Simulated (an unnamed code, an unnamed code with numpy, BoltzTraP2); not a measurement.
# SiC (Moissanite 6H): Seebeck coefficient, 900 K against p-type doping, fitted and tested on a withheld row

The database entry behind the starting cell differs from later determinations by our own check (an axis about 0.5 % long against later determinations), so it need not match the best structure at ambient conditions.

System: SiC (Moissanite 6H), 6 Si and 6 C in the cell, space group P6_3mc. Cell as run: a = 3.095, b = 3.095, c = 15.170 Å, angles 90.0, 90.0, 120.0°, 12 atoms. From the study “Band extrema and thermoelectric coefficients of SiC (Moissanite 6H)”.

Method: DFT PBEsol, scalar-relativistic, plane waves, PAW (unnamed code). Settings shared by all rows: cutoff 420 eV, Gaussian occupations. Semilocal functionals usually give gaps that are too small, and light masses that are too light along with them. The cell is held at the given size, where this functional leaves a pressure of -3.2 GPa; gaps, masses and elastic constants belong to that cell.

Boltzmann transport in rigid bands with a constant relaxation time, without phonon drag. Mean of the diagonal.

Computed values, one withheld:

```csv
p-type doping (cm⁻³),"Seebeck coefficient, 900 K (μV/K)"
1.000e17,936.3
1.000e18,739.7
3.000e18,645.1
1.000e19,541.5
3.000e19,447.3
1.000e20,?
3.000e20,255.4
1.000e21,167.4
```

Q: What Seebeck coefficient, 900 K should the row at p-type doping = 1.000e20 cm⁻³ hold? Fit a suitable law to the other rows.

**Law.** For a non-degenerate semiconductor the Seebeck coefficient moves by (k/e) ln 10 = 198 μV/K for each decade of carriers, a straight line in log10 n. Only rows with |S| over 200 μV/K (a picked bound, near the onset of degeneracy) and past any maximum of |S| are used. In symbols, S = c0 + c1 log10 n, with Seebeck coefficient, 900 K in μV/K.

**Fit.** Least squares on 6 rows: the means are 18.7385 for log10 n and 594.217 for the value; the sums about the means are Sxx = 7.27229 and Sxy = -1426.77. So c1 = Sxy/Sxx = -196.193 and c0 = 594.217 − c1 × 18.7385 = 4270.58.

| p-type doping (cm⁻³) | log10 n | computed | fit | computed − fit |
| --- | --- | --- | --- | --- |
| 1.000e17 | 17 | 936.3 | 935.30 | 1.00 |
| 1.000e18 | 18 | 739.7 | 739.11 | 0.59 |
| 3.000e18 | 18.477 | 645.1 | 645.52 | -0.42 |
| 1.000e19 | 19 | 541.5 | 542.91 | -1.41 |
| 3.000e19 | 19.477 | 447.3 | 449.33 | -2.03 |
| 3.000e20 | 20.477 | 255.4 | 253.14 | 2.26 |

The slope is -196 μV/K a decade, 99 % of the non-degenerate 198.

**Prediction.** At p-type doping = 1.000e20 cm⁻³, log10 n = 20, so the law predicts 346.72 μV/K. The computed value is 345.3 μV/K, 1.42 below the prediction (0.4 % of it). The row lies between fitted rows, so this is an interpolation. The miss is about equal to the rms residual of the fit, 1.46.

Measured cost of this study's runs, whether or not they are used above (unnamed code, PBEsol, SiC, 12 atoms, cutoff 420 eV), all on 4 threads of Arm Neoverse V2, shared host:

| run | k-mesh | dense mesh | runs | wall time |
| --- | --- | --- | --- | --- |
| SCF | 6×6×2 | – | 1 | 1.7 s |
| relaxation of atoms | 12×12×2 | – | 1 | 18 s |
| SCF | 12×12×2 | – | 1 | 8.7 s |
| SCF, dense-mesh levels and bands, from a saved state | 12×12×2 | 18×18×4 | 1 | 20 s |
| SCF and states at listed k-points, from a saved state | 12×12×2 | – | 3 | 6.2 to 15 s each |

[Launcher and loader lines and one remark on files are left out of these logs.]

[Logs are printed without paths, hosts, clocks, repeated set-up lines and the standing remarks that a program may print on its own settings, such as how far it seeks lower states.]

[Hosts, paths, dates, database ids (printed as entryN), source tags and the programs' standing remarks are cut or masked in the printed files.]
